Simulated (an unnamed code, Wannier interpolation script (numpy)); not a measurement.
## VRu: Hall response at cheaper and tighter settings

Aim: repeat the whole chain for VRu with tighter settings, and see what each step buys.

Method: PBE, plane waves, spinors with spin–orbit coupling; Wannier interpolation on the unnamed code's states.

This is a report of a sequence of runs, with most program output left out.

## Step 1: The starting structure

The structure is tetragonal, space group P4/mmm (No. 123). The conventional cell has a = 2.944 Å, b = 2.944 Å, c = 3.126 Å, α = 90.00°, β = 90.00°, γ = 90.00°. V has 8 Ru at 2.60 Å nearest. Ru has 8 V at 2.60 Å nearest. Farther neighbours are not listed.

The cell is taken from the Crystallography Open Database. 

## Step 2: The state with spin–orbit coupling, the unnamed code

Without spin–orbit coupling the anomalous Hall conductivity of a collinear magnet vanishes, so the run uses two-component states. It also sets the energy scale for the windows of the Wannier step. With the coupling on, the direction of the moments lowers the symmetry and decides which components may be finite. A path through the zone is solved too, as a test for the model.

Starting order: parallel moments, majority spin along (0.00, 0.00, 1.00).

The input, input.yaml:

```yaml
crystal:
  lattice:
    - [2.944, 0.0, 0.0]
    - [0.0, 2.944, 0.0]
    - [0.0, 0.0, 3.126]
  atoms:
    - { symbol: V, position: [0.5, 0.5, 0.5], spin: 1.5, spin_axis: [0.0, 0.0, 1.0] }
    - { symbol: Ru, position: [0.0, 0.0, 0.0], spin: 1.5, spin_axis: [0.0, 0.0, 1.0] }
kpoints:
  mp_grid: { grid: [6, 6, 6] }
  band_path:
    path:
      - [0.0, 0.0, 0.0]
      - [0.0, 0.5, 0.0]
      - [0.5, 0.5, 0.0]
      - [0.0, 0.0, 0.0]
      - [0.0, 0.0, 0.5]
      - [0.0, 0.5, 0.5]
    npoints: 15
scf:
  occupations: { method: fermi_dirac, width: 0.05 }
  n_extra_bands: 25
  max_iter: 120
hamiltonian:
  xc: pbe
  pseudopotentials: { kind: nc_fr }
magnetization:
  noncollinear: true
  spin_orbit: true
basis:
  ecutwfc: 800.0
output:
  write_bands: true
  eigenvalues: true
checkpoint:
  write: ck
```

On the command line:

```
> dft run input.yaml --threads 2 --pin off --max-ram 5120MiB --backend cpu --events-out ev --progress --plain --runs-dir out
```

It took 78 s on 2 threads of Arm Neoverse V1, shared host; peak memory 0.48 GiB; 2.6 min of CPU time.

Read from the output:

| Property | Result |
| --- | --- |
| Fermi energy | 20.77 eV |
| magnetization | 0 μB |

The moments are lost.

The cutoff lies under the one recommended for these potentials, to save time; total energies need not be converged at it.

## Step 3: The Wannier set

The dense sums are done on a tight-binding model made from this coarse mesh. The frozen window covers the Fermi energy, where the model has to be best; the outer window reaches high to give the trial orbitals states to project on.

Trial orbitals: V 4s, V 4p, V 3d, Ru 5s, Ru 5p and Ru 4d (36 spinor functions). The windows are counted from the Fermi energy of the run before: outer to 43.8 eV above it, frozen to 2.0 eV.

input.yaml, the sections that differ from step 2:

```yaml
kpoints:
  mp_grid: { grid: [6, 6, 6] }
checkpoint:
  read: ck
  post_process_only: true
output:
  wannier:
    kmesh: [4, 4, 4]
    projections:
      - { species: V, l: s, shell: 4 }
      - { species: V, l: p, shell: 4 }
      - { species: V, l: d, shell: 3 }
      - { species: Ru, l: s, shell: 5 }
      - { species: Ru, l: p, shell: 5 }
      - { species: Ru, l: d, shell: 4 }
    seedname: w
    disentanglement: { window: [12.73, 64.55], frozen_window: [12.73, 22.77] }
# crystal, scf, hamiltonian, magnetization, basis: as in step 2
```

Run time: 87 s. Hardware: 2 threads; peak memory 0.74 GiB.

The run warns that some states missed the solver's threshold; the test on the path below shows whether that reached the model.

The run wrote the overlaps, projections and energies for the next step.

## Step 4: Berry-phase sums

The spin Berry curvature peaks sharply where spin–orbit coupling splits states near the Fermi energy, so the sum is repeated on finer meshes, and a temperature smooths the occupation step.

A script picks the subspace from the projections, lowers the spread by a short descent, and takes spin and orbital operators from the orthonormalised projections. Pairs of states closer than 0.02 eV are damped in the spin and orbital sums (the key broadening serves the optics alone). Meshes are rounded to multiples of the Wannier mesh, and the results are averaged over the point group, which imposes its zeros and equalities. The tops of the windows are set anew from the energies on the Wannier mesh. The key l_leaves_out drops the listed p shells from the orbital operator. Vectors are given as (σ_yz, σ_zx, σ_xy). The axis is that of the majority spin, which the programs print as a positive magnetization (up less down electrons); the magnetic moment of electrons points against their spin, so papers that count along it give the other sign.

The input, berry.in:

```
seed = w
model = projections
fermi_energy = 20.76881
temperature = 100
threads = 2
electrons = 13
meshes = 16 16 16  36 36 36  52 52 52
reduce_mesh = true
outer_window = 12.73 64.15
frozen_window = 12.73 22.77
subspace_iterations = 15
spread_steps = 150
start = atomic
l_leaves_out = 2 5  # p shells of the metals
broadening = 0.1
bands_file = bands.tsv
path = 0 0 0  0 0.5 0  0.5 0.5 0  0 0 0  0 0 0.5  0 0.5 0.5
check_window = 1.5
```

On the command line:

```
> python berry.py berry.in
```

Run time: 42 s. Hardware: 2 threads; peak memory 0.33 GiB.

Counting electrons on the dense mesh moves the Fermi energy by +37 meV from the typed one; the mesh and smearing of the self-consistent run and the miss of the model all enter. All sums of the script use the moved value.

The model follows the run's bands within 1.5 eV of the Fermi energy to 35 meV r.m.s. and 241 meV at worst, inside the 50 and 400 meV that were set as limits.

On the meshes from coarse to fine the spin Hall component z:xy at 100 K reads -135, -58 and -66 (hbar/e) S/cm. The last step changes it by about 12 %, so the sum is not converged.

T = 100 K, mesh [52, 52, 52]. The spin Hall conductivity by shift of the Fermi energy, zero at the neutral filling; values in (hbar/e) S/cm:

```tsv
shift of the Fermi energy (eV)	z:xy	x:yz	y:zx
-1.50	3.6	-4.7	-1.7
-1.35	44.9	36.9	7.3
-1.20	-14.3	-2.5	87
-1.05	-53.3	51.5	40.3
-0.95	-44.1	-5	-10.2
-0.80	-48.6	-17.2	-18.2
-0.65	-51.2	-17.1	-18.3
-0.50	-51.2	-18	-18.9
-0.35	-48	9.1	11.4
-0.20	18.7	122	179
-0.05	-129	51.4	111
0.00	-65.6	77.3	105
0.05	1.4	76.7	71.2
0.20	280	93.9	21.1
0.35	397	167	151
0.50	274	89.4	112
0.65	445	-55.4	-7
0.80	280	-103	-41.7
0.95	518	-224	-178
1.05	822	105	156
1.20	623	52.3	67.1
1.35	-35.9	-168	-172
1.50	-64.8	-62.3	-76.7
```

## Step 5: SCF on spinors, the unnamed code

The chain is run anew with the cutoff, the self-consistent mesh, the Wannier mesh and the top of the frozen window raised together, so their effects aren't told apart.

Starting order: parallel moments, majority spin along (0.00, 0.00, 1.00).

input.yaml, the sections that differ from step 3:

```yaml
kpoints:
  mp_grid: { grid: [7, 7, 7] }
  band_path:
    path:
      - [0.0, 0.0, 0.0]
      - [0.0, 0.5, 0.0]
      - [0.5, 0.5, 0.0]
      - [0.0, 0.0, 0.0]
      - [0.0, 0.0, 0.5]
      - [0.0, 0.5, 0.5]
    npoints: 15
basis:
  ecutwfc: 910.0
output:
  write_bands: true
  eigenvalues: true
checkpoint:
  write: ck
# crystal, scf, hamiltonian, magnetization: as in step 3
```

On the command line:

```
> dft run input.yaml --threads 2 --pin off --max-ram 5120MiB --backend cpu --events-out ev --progress --plain --runs-dir out
```

Run time: 74 s. Hardware: 2 threads; peak memory 0.54 GiB; 2.5 min of CPU time.

Numbers from this step:

```yaml
fermi_energy: 20.78 eV
magnetization: 0.3685 μB
```

The largest moment ends at 0.34 μB, far under the largest typed one.

Against the run before, the free energy moves by -226 meV an atom.

## Step 6: Wannier functions

The Wannier step is made anew for this run.

Trial orbitals: V 4s, V 4p, V 3d, Ru 5s, Ru 5p and Ru 4d (36 spinor functions). The windows are counted from the Fermi energy of the run before: outer to 43.8 eV above it, frozen to 3.0 eV.

input.yaml, the sections that differ from step 5:

```yaml
kpoints:
  mp_grid: { grid: [7, 7, 7] }
checkpoint:
  read: ck
  post_process_only: true
output:
  wannier:
    kmesh: [5, 5, 5]
    projections:
      - { species: V, l: s, shell: 4 }
      - { species: V, l: p, shell: 4 }
      - { species: V, l: d, shell: 3 }
      - { species: Ru, l: s, shell: 5 }
      - { species: Ru, l: p, shell: 5 }
      - { species: Ru, l: d, shell: 4 }
    seedname: w
    disentanglement:
      window: [12.68, 64.55]
      frozen_window: [12.68, 23.78]
      conv_tol: 1.0e-07
      mix: 0.5
    minimise: true
    conv_tol: 1.0e-05
    max_iter: 1500
    write_tb: true
    ahc: { kmesh: [15, 15, 15], sigma_tolerance_s_per_cm: 50.0 }
# crystal, scf, hamiltonian, magnetization, basis: as in step 5
```

Elapsed: 3.8 min, on 2 threads; peak memory 1.4 GiB.

This step gave:

```
gauge-invariant spread                         : 27.20 Å²
total spread                                   : 32.79 Å²
line searches of the spread                    : 32
subspace iterations                            : 172
mean miss of frozen states between mesh points : 0.002559 eV
```

The run warns that some states missed the solver's threshold; the test on the path below shows whether that reached the model.

## Step 7: Berry-phase sums

The script again builds its own model from the overlaps and sums it.

The input, berry.in:

```
seed = w
model = projections
fermi_energy = 20.77523
temperature = 100
threads = 2
electrons = 13
moments = -0.000 -0.000 0.339  0.000 -0.000 -0.014
meshes = 15 15 15  35 35 35  50 50 50
reduce_mesh = true
outer_window = 12.68 64.04
frozen_window = 12.68 23.78
subspace_iterations = 15
spread_steps = 150
start = atomic
l_leaves_out = 2 5  # p shells of the metals
broadening = 0.2
plane = -0.5 -0.0 -0.5  1 0 0  0 0 1
plane_points = 61
node_window = 0.2
node_mesh = 14
tight_binding_limit = true
bands_file = bands.tsv
path = 0 0 0  0 0.5 0  0.5 0.5 0  0 0 0  0 0 0.5  0 0.5 0.5
check_window = 1.5
```

On the command line:

```
> python berry.py berry.in
```

It took 91 s on 2 threads; peak memory 0.57 GiB; 2.3 min of CPU time.

The model follows the run's bands within 1.5 eV of the Fermi energy to 17 meV r.m.s. and 141 meV at worst, inside the 50 and 400 meV that were set as limits.

On the meshes from coarse to fine the Hall conductivity along the spin axis at 100 K reads -2555, -757 and -328 S/cm. The last step changes it by about 131 %, so the sum is not converged.

On the meshes from coarse to fine the spin Hall component z:xy at 100 K reads 512, 288 and 185 (hbar/e) S/cm. The last step changes it by about 56 %, so the sum is not converged.

## Step 8: The state with spin–orbit coupling, the unnamed code

Starting order: parallel moments, majority spin along (0.00, 0.00, 1.00).

input.yaml, the sections that differ from step 6:

```yaml
kpoints:
  mp_grid: { grid: [9, 9, 9] }
  band_path:
    path:
      - [0.0, 0.0, 0.0]
      - [0.0, 0.5, 0.0]
      - [0.5, 0.5, 0.0]
      - [0.0, 0.0, 0.0]
      - [0.0, 0.0, 0.5]
      - [0.0, 0.5, 0.5]
    npoints: 15
basis:
  ecutwfc: 1140.0
output:
  write_bands: true
  eigenvalues: true
checkpoint:
  write: ck
# crystal, scf, hamiltonian, magnetization: as in step 6
```

On the command line:

```
> dft run input.yaml --threads 2 --pin off --max-ram 5120MiB --backend cpu --events-out ev --progress --plain --runs-dir out
```

Run time: 2.5 min. Hardware: 2 threads; peak memory 0.81 GiB.

This step gave:

| Quantity | Value |
| --- | --- |
| Fermi energy | 20.77 eV |
| magnetization | 0.6193 μB |

The largest moment ends at 0.54 μB, far under the largest typed one.

Against the run before, the free energy moves by -42 meV an atom.

## Step 9: The Wannier set

Trial orbitals: V 4s, V 4p, V 3d, Ru 5s, Ru 5p and Ru 4d (36 spinor functions). The windows are counted from the Fermi energy of the run before: outer to 43.8 eV above it, frozen to 4.0 eV.

input.yaml, the sections that differ from step 8:

```yaml
kpoints:
  mp_grid: { grid: [9, 9, 9] }
checkpoint:
  read: ck
  post_process_only: true
output:
  wannier:
    kmesh: [6, 6, 6]
    projections:
      - { species: V, l: s, shell: 4 }
      - { species: V, l: p, shell: 4 }
      - { species: V, l: d, shell: 3 }
      - { species: Ru, l: s, shell: 5 }
      - { species: Ru, l: p, shell: 5 }
      - { species: Ru, l: d, shell: 4 }
    seedname: w
    disentanglement:
      window: [12.66, 64.55]
      frozen_window: [12.66, 24.77]
      conv_tol: 1.0e-07
      mix: 1.0
    minimise: true
    conv_tol: 1.0e-05
    max_iter: 1500
    write_tb: true
    ahc: { kmesh: [18, 18, 18], sigma_tolerance_s_per_cm: 25.0 }
# crystal, scf, hamiltonian, magnetization, basis: as in step 8
```

Run time: 8.2 min. Hardware: 2 threads; peak memory 2.9 GiB.

This step gave:

```
gauge-invariant spread                         : 27.98 Å²
total spread                                   : 33.79 Å²
line searches of the spread                    : 33
subspace iterations                            : 125
mean miss of frozen states between mesh points : 0.001641 eV
```

The run warns that some states missed the solver's threshold; the test on the path below shows whether that reached the model.

## Step 10: Sums over the zone

The input, berry.in:

```
seed = w
model = projections
fermi_energy = 20.76561
temperature = 100
threads = 2
electrons = 13
moments = -0.000 -0.000 0.539  0.000 0.000 0.004
meshes = 18 18 18  36 36 36  54 54 54
reduce_mesh = true
outer_window = 12.66 64.49
frozen_window = 12.66 24.77
subspace_iterations = 15
spread_steps = 150
start = atomic
broadening = 0.2
plane = -0.5 -0.5 -0.0  1 0 0  0 1 0
plane_points = 61
node_window = 0.2
node_mesh = 14
tight_binding_limit = true
bands_file = bands.tsv
path = 0 0 0  0 0.5 0  0.5 0.5 0  0 0 0  0 0 0.5  0 0.5 0.5
check_window = 1.5
```

On the command line:

```
> python berry.py berry.in
```

Elapsed: 1.8 min, on 2 threads; peak memory 0.77 GiB; 2.7 min of CPU time.

The model follows the run's bands within 1.5 eV of the Fermi energy to 1.9 meV r.m.s. and 13 meV at worst, inside the 50 and 400 meV that were set as limits.

On the meshes from coarse to fine the Hall conductivity along the spin axis at 100 K reads -679, -575 and -1061 S/cm. The last step changes it by about 46 %, so the sum is not converged.

On the meshes from coarse to fine the spin Hall component z:xy at 100 K reads 344, 324 and 382 (hbar/e) S/cm. The last step changes it by about 15 %, so the sum is not converged.

## Step 11: Side by side

```tsv
run	spin Hall conductivity ((hbar/e) S/cm)	miss along the path near the Fermi energy, r.m.s. (eV)	core-minutes
800 eV, SCF 6×6×6, Wannier 4×4×4	-66	0.0352	6.9
910 eV, SCF 7×7×7, Wannier 5×5×5	185	0.0174	13
1140 eV, SCF 9×9×9, Wannier 6×6×6	382	0.00192	25
```

The runs together, line z:xy. Spin Hall conductivity, z:xy against shift of the Fermi energy, zero at the neutral filling; values in (hbar/e) S/cm:

```tsv
shift of the Fermi energy (eV)	800 eV, SCF 6×6×6, Wannier 4×4×4	910 eV, SCF 7×7×7, Wannier 5×5×5	1140 eV, SCF 9×9×9, Wannier 6×6×6
-1.50	3.6	9	-25.5
-1.40	34.4	25.5	18.6
-1.35	44.9	84.4	30.2
-1.25	19.5	26.5	40.2
-1.20	-14.3	20.1	32.2
-1.10	-58.5	-47.5	-41.9
-1.00	-45.8	-30.3	-50.6
-0.95	-44.1	-27.8	-34.2
-0.85	-45.1	-31.6	-10.1
-0.75	-48.2	-32.1	-36.7
-0.70	-47.3	-30.1	-34.3
-0.60	-49.4	-31.7	-39.4
-0.55	-48.3	-31.6	-27.9
-0.45	-47.1	-32.8	-27.1
-0.35	-48	-20.5	-36.6
-0.30	-34.1	-42.9	-45.8
-0.20	18.7	-14.8	0.6
-0.10	-108	123	136
-0.05	-129	160	214
0.00	-65.6	185	382
0.05	1.4	390	440
0.10	57.2	328	497
0.20	280	240	114
0.30	286	-1.3	111
0.35	397	78.5	103
0.45	176	195	283
0.55	448	446	319
0.60	544	352	196
0.70	255	661	433
0.75	155	738	639
0.85	404	707	954
0.95	518	1171	679
1.00	581	598	795
1.10	773	598	659
1.20	623	444	476
1.25	176	242	380
1.35	-35.9	75.8	180
1.40	64.8	90.6	164
1.50	-64.8	-23.6	52.1
```

## Step 12: Results

```yaml
spin_hall_conductivity_z_xy_800_ev_scf_6x6x6_wannier_4x4x4: -66 (hbar/e) S/cm, in doubt
spin_hall_conductivity_z_xy_910_ev_scf_7x7x7_wannier_5x5x5: 185 (hbar/e) S/cm, in doubt
spin_hall_conductivity_z_xy_1140_ev_scf_9x9x9_wannier_6x6x6: 382 (hbar/e) S/cm, in doubt
```

In words: From the first to the last of the runs compared the spin Hall conductivity goes from -66 to 382 (hbar/e) S/cm, at 3.6 times the cost; the last two still differ by 197, so even the tightest is not shown to be converged. In doubt for 800 eV, SCF 6×6×6, Wannier 4×4×4: the spin Hall value (not converged in the mesh; on the coarsest mesh the averaging over the point group removed a part that isn't small against it). In doubt for 910 eV, SCF 7×7×7, Wannier 5×5×5: the Hall value (not converged in the mesh; on the coarsest mesh the averaging over the point group removed a part that isn't small against it) and the spin Hall value (not converged in the mesh; on the coarsest mesh the averaging over the point group removed a part that isn't small against it). In doubt for 1140 eV, SCF 9×9×9, Wannier 6×6×6: the Hall value (not converged in the mesh) and the spin Hall value (not converged in the mesh). The key l_leaves_out is set in some of the runs alone, so the orbital Hall values in their logs rest on different operators. Some of the Wannier steps also ran the program's own minimisation, which adds to their cost and isn't used in the sums. Even the last cutoff lies under the one recommended for the potentials. The runs did not all end in the same magnetic state: non-magnetic (800 eV, SCF 6×6×6, Wannier 4×4×4), weakly magnetic (910 eV, SCF 7×7×7, Wannier 5×5×5) and weakly magnetic (1140 eV, SCF 9×9×9, Wannier 6×6×6). Only the intrinsic part is computed; wherever there are carriers, scattering adds side-jump and skew parts of either sign.

[Logs and program files are shortened in this print: banners, set-up blocks, solver, clock and traceback lines can be left out without a mark of their own.]

[Logs are printed without paths, hosts, clocks, repeated set-up lines and the standing remarks that a program may print on its own settings, such as how far it seeks lower states.]

[Hosts, paths, dates, database ids (printed as entryN), source tags and the programs' standing remarks are cut or masked in the printed files.]

[Where a cell is said to come from a database of computed structures, the database is the Materials Project.]

[Lattice constants of own cells that a recipe calls measured were typed without a cited source.]
